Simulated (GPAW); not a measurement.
# Cost against accuracy in the optics of PbSe (Clausthalite)

Aim: to see which settings the spectrum of PbSe (Clausthalite) depends on, and what each costs.

Main program and level: GPAW 26.7.0; DFT, LDA, plane-wave PAW (GPAW data sets), scalar-relativistic, RPA, optical limit.

Most raw output is cut from this account.

## 1. The starting structure

It takes space group Fm-3m (No. 225, cubic). Conventional cell: a = 6.121 Å, b = 6.121 Å, c = 6.121 Å, α = 90.00°, β = 90.00°, γ = 90.00°. Pb has 6 Se at 3.06 Å nearest. Nearest to Se lie 6 Pb at 3.06 Å. Farther neighbours and most contacts between anions are not listed.

## 2. Ground state

The self-consistent density comes first; it also tells whether there is a gap, which decides the occupations and the need for a Drude term.

This step: DFT, LDA, plane-wave PAW (GPAW data sets), scalar-relativistic, ground state (GPAW 26.7.0).

Contents of gs.py:

```python
from ase import Atoms
from ase.dft.bandgap import bandgap
from gpaw import GPAW, PW, FermiDirac

atoms = Atoms(['Pb', 'Se'],
              cell=[[0.000000000000, 3.060650000000, 3.060650000000],
                    [3.060650000000, 0.000000000000, 3.060650000000],
                    [3.060650000000, 3.060650000000, 0.000000000000]],
              scaled_positions=[[0.000000000000, 0.000000000000, 0.000000000000],
                                [0.500000000000, 0.500000000000, 0.500000000000]],
              pbc=[True, True, True])
atoms.calc = GPAW(mode=PW(450), xc='LDA', kpts={'size': (6, 6, 6), 'gamma': True},
                  occupations=FermiDirac(0.05), maxiter=150, txt='gs.txt')
print('energy (eV)', atoms.get_potential_energy())
print('Fermi level (eV)', atoms.calc.get_fermi_level())
print('valence electrons', atoms.calc.get_number_of_electrons())
print('gap (eV)', bandgap(atoms.calc, output=None)[0])
print('direct gap (eV)', bandgap(atoms.calc, direct=True, output=None)[0])
atoms.calc.write('gs.gpw')
```

On the command line:

```sh
$ OMP_NUM_THREADS=1 python gs.py
```

The job ended after 11 s (1 thread of Intel Xeon Platinum 8175M at 2.50GHz (Skylake/Cascade Lake), shared host; peak memory 0.14 GiB).

Numbers from this step:

* energy: -9.673 eV
* Fermi energy: 5.842 eV
* electrons: 20

The gap, 0.15 eV, is so small that the occupations stay smeared, and the carriers that the smearing makes get a Drude term.

## 3. Bands for the response

The response needs many more empty bands than the density does.

This step: DFT, LDA, plane-wave PAW (GPAW data sets), scalar-relativistic, bands at fixed density (GPAW 26.7.0).

Contents of nscf.py:

```python
from ase.dft.bandgap import bandgap
from gpaw import GPAW, FermiDirac

calc = GPAW('gs.gpw').fixed_density(kpts={'size': (16, 16, 16), 'gamma': True}, nbands=45, convergence={'bands': 39},
                                    occupations=FermiDirac(0.05), txt='nscf.txt')
print('gap (eV)', bandgap(calc, output=None)[0])
print('direct gap (eV)', bandgap(calc, direct=True, output=None)[0])
print('top band over the Fermi level (eV)', min(calc.get_eigenvalues(kpt=k)[38] for k in range(len(calc.get_ibz_k_points()))) - calc.get_fermi_level())
calc.write('full.gpw', mode='all')
```

On the command line:

```sh
$ OMP_NUM_THREADS=1 python nscf.py
```

It took 4.6 min on 1 thread; peak memory 0.32 GiB.

## 4. Dielectric function, RPA

Transitions between filled and empty bands, summed over the zone, give the optical response, so mesh, band count and broadening shape it.

The induced potential is part of this response.

This step: DFT, LDA, plane-wave PAW (GPAW data sets), scalar-relativistic, RPA, optical limit (GPAW 26.7.0).

Contents of df.py:

```python
from gpaw.response.df import DielectricFunction

df = DielectricFunction('full.gpw', frequencies={'type': 'nonlinear', 'domega0': 0.03, 'omega2': 8},
                        ecut=80,
                        eta=0.2,
                        nbands=39,
                        rate=0.1,
                        txt='df.txt')
for direction in ['x']:
    df.get_dielectric_function(xc='RPA', direction=direction, filename=f'df_{direction}.csv')
```

On the command line:

```sh
$ OMP_NUM_THREADS=1 python df.py
```

Wall time 49 s (1 thread); peak memory 0.41 GiB.

Numbers from this step:

| Item | Value |
| --- | --- |
| main peak of the optical conductivity above 1 eV, first axis | 2.470 eV |
| centre of weight of the strongest loss peak in the window | 15.08 eV |

Im ε, E ∥ x against photon energy; read off at these points:

photon energy (eV), Im ε, E ∥ x and a bar:
```
      1.0        6.9 ######
      2.0       27.5 ########################
      2.4       34.8 ##############################
      3.0       22.4 ###################
      4.0        8.5 #######
      5.0        3.6 ###
      6.0        2.4 ##
      7.0        2.6 ##
      8.0        2.9 ##
      9.0        1.9 #
     10.0        1.5 #
     11.0        1.2 #
     12.0        1.0 #
     13.0        0.9 #
     14.0        0.6 
     15.0        0.4 
     16.0        0.3 
     17.0        0.3 
     18.0        0.5 
     19.0        0.6 
     20.0        0.5 
     21.0        0.5 
     22.0        0.4 
     23.0        0.3 
     24.0        0.2 
     25.0        0.2 
     26.0        0.3 
     27.0        0.3 
     28.0        0.3 
     29.0        0.2
```

The Im ε, E ∥ x has its highest peak at 2.36 eV.

## 5. Local-field cutoff, 130 eV

The size of the dielectric matrix is changed.

Changes to df.py since step 4:

```diff
@@ -3,3 +3,3 @@
 df = DielectricFunction('full.gpw', frequencies={'type': 'nonlinear', 'domega0': 0.03, 'omega2': 8},
-                        ecut=80,
+                        ecut=130,
                         eta=0.2,
```

On the command line:

```sh
$ OMP_NUM_THREADS=1 python df.py
```

It took 60 s on 1 thread; peak memory 0.93 GiB.

Numbers from this step:

```
main peak of the optical conductivity above 1 eV, first axis : 2.473 eV
centre of weight of the strongest loss peak in the window    : 15.09 eV
```

The runs together. Table of Im ε by photon energy; read off at these points:

```csv
photon energy (eV),base run,"local-field cutoff, 130 eV"
1.0,6.85,6.82
2.0,27.5,27.3
2.4,34.8,34.7
3.0,22.4,22.5
4.0,8.47,8.49
5.0,3.62,3.63
6.0,2.41,2.41
7.0,2.56,2.56
8.0,2.87,2.87
9.0,1.87,1.87
10.0,1.52,1.52
11.0,1.21,1.20
12.0,1.04,1.04
13.0,0.921,0.921
14.0,0.583,0.583
15.0,0.384,0.383
16.0,0.311,0.310
17.0,0.300,0.298
18.0,0.482,0.471
19.0,0.635,0.621
20.0,0.505,0.498
21.0,0.539,0.531
22.0,0.372,0.379
23.0,0.266,0.272
24.0,0.221,0.224
25.0,0.207,0.208
26.0,0.259,0.260
27.0,0.290,0.291
28.0,0.284,0.285
29.0,0.200,0.201
```

The conductivity's main peak above 1 eV stays at 2.47 eV and the centre of weight of the strongest loss peak stays at 15.1 eV, at about the same cost with the bands' step included (this step alone took 60 s, against 49 s).

The Im ε (base run) has its highest peak at 2.36 eV.

## 6. Carrier damping, 0.01 eV

The Drude term's damping is changed.

Contents of df.py:

```python
from gpaw.response.df import DielectricFunction

df = DielectricFunction('full.gpw', frequencies={'type': 'nonlinear', 'domega0': 0.03, 'omega2': 8},
                        ecut=80,
                        eta=0.2,
                        nbands=39,
                        rate=0.01,
                        txt='df.txt')
for direction in ['x']:
    df.get_dielectric_function(xc='RPA', direction=direction, filename=f'df_{direction}.csv')
```

On the command line:

```sh
$ OMP_NUM_THREADS=1 python df.py
```

It took 50 s on 1 thread; peak memory 0.41 GiB.

This step gave:

| Property | Result |
| --- | --- |
| main peak of the optical conductivity above 1 eV, first axis | 2.470 eV |
| centre of weight of the strongest loss peak in the window | 15.08 eV |

The runs together. The Im ε by photon energy; read off at these points:

```csv
photon energy (eV),base run,"carrier damping, 0.01 eV"
1.0,6.85,6.85
2.0,27.5,27.5
2.4,34.8,34.8
3.0,22.4,22.4
4.0,8.47,8.47
5.0,3.62,3.62
6.0,2.41,2.41
7.0,2.56,2.56
8.0,2.87,2.87
9.0,1.87,1.87
10.0,1.52,1.52
11.0,1.21,1.21
12.0,1.04,1.04
13.0,0.921,0.921
14.0,0.583,0.583
15.0,0.384,0.384
16.0,0.311,0.311
17.0,0.300,0.300
18.0,0.482,0.482
19.0,0.635,0.635
20.0,0.505,0.505
21.0,0.539,0.539
22.0,0.372,0.372
23.0,0.266,0.266
24.0,0.221,0.221
25.0,0.207,0.207
26.0,0.259,0.259
27.0,0.290,0.290
28.0,0.284,0.284
29.0,0.200,0.200
```

The conductivity's main peak above 1 eV stays at 2.47 eV and the centre of weight of the strongest loss peak stays at 15.1 eV, at about the same cost with the bands' step included (this step alone took 50 s, against 49 s).

The Im ε (base run) has its highest peak at 2.36 eV.

## 7. Tetrahedron sum

Another way to do the sum over the zone.

Changes to df.py since step 6:

```diff
@@ -6,3 +6,4 @@
                         nbands=39,
-                        rate=0.01,
+                        integrationmode='tetrahedron integration',
+                        rate=0.1,
                         txt='df.txt')
```

On the command line:

```sh
$ OMP_NUM_THREADS=1 python df.py
```

The job ended after 61 s (1 thread; peak memory 0.42 GiB).

Numbers from this step:

- main peak of the optical conductivity above 1 eV, first axis: 2.632 eV
- centre of weight of the strongest loss peak in the window: 15.28 eV

The tetrahedron sum gives smoother curves; where it departs from the point sum, at least one of the two isn't converged on this mesh.

The runs together. Table of Im ε by photon energy; read off at these points:

```csv
photon energy (eV),base run,tetrahedron sum
1.0,6.85,8.16
2.0,27.5,23.2
2.4,34.8,33.7
2.5,33.7,35.0
3.0,22.4,25.1
4.0,8.47,9.53
5.0,3.62,4.22
6.0,2.41,2.73
7.0,2.56,2.62
8.0,2.87,2.81
9.0,1.87,1.86
10.0,1.52,1.54
11.0,1.21,1.22
12.0,1.04,1.06
13.0,0.921,0.946
14.0,0.583,0.594
15.0,0.384,0.388
16.0,0.311,0.321
17.0,0.300,0.301
18.0,0.482,0.485
19.0,0.635,0.647
20.0,0.505,0.511
21.0,0.539,0.544
22.0,0.372,0.367
23.0,0.266,0.264
24.0,0.221,0.227
25.0,0.207,0.205
26.0,0.259,0.262
27.0,0.290,0.298
28.0,0.284,0.292
29.0,0.200,0.199
```

The conductivity's main peak above 1 eV goes from 2.47 to 2.63 eV and the centre of weight of the strongest loss peak goes from 15.1 to 15.3 eV, at about the same cost with the bands' step included (this step alone took 61 s, against 49 s).

## 8. Cost and result

Times include the step that made the bands; memory is that of the last step alone.

Times are for 1 thread of Intel Xeon Platinum 8175M at 2.50GHz (Skylake/Cascade Lake), shared host. The runs compared:

```csv
no.,run,"main peak of the optical conductivity above 1 eV, first axis (eV)",centre of weight of the strongest loss peak in the window (eV),time,memory (GiB)
1,"dielectric function, RPA",2.470,15.08,5.5 min,0.41
2,"local-field cutoff, 130 eV",2.473,15.09,5.6 min,0.93
3,"carrier damping, 0.01 eV",2.470,15.08,5.5 min,0.41
4,tetrahedron sum,2.632,15.28,5.7 min,0.42
```

## 9. What came out

```yaml
main_peak_of_the_optical_conductivity_above_1_ev_first_axis: 2.47 eV
centre_of_weight_of_the_strongest_loss_peak_in_the_window_first_axis: 15.1 eV
```

In words: The centre of weight of the loss peak moves most in “tetrahedron sum” (+1 %). It changes by under 1 % in “local-field cutoff, 130 eV” and “carrier damping, 0.01 eV”. The carriers' damping of 0.1 eV is typed, not computed; it shapes the response at the lowest energies. Spin-orbit coupling is left out although heavy atoms are present. The sum runs over mesh points, so small or evenly spaced maxima can still be ripples of the mesh. The curves end at 29 eV, about where the summed bands run out. The gap is so small that the smearing puts carriers across it; at a true gap they would be absent, and excitons are missing too. GPAW's carrier term has the form −ωp²/(ω + i·rate)², which damps like twice the rate and fails at low energy, so the curves leave the lowest energies out.

[Machine, clock and banner lines and Python warnings are left out of the logs.]

[Logs are printed without paths, hosts, clocks, repeated set-up lines and the standing remarks that a program may print on its own settings, such as how far it seeks lower states.]

[Hosts, paths, dates, database ids (printed as entryN), source tags and the programs' standing remarks are cut or masked in the printed files.]
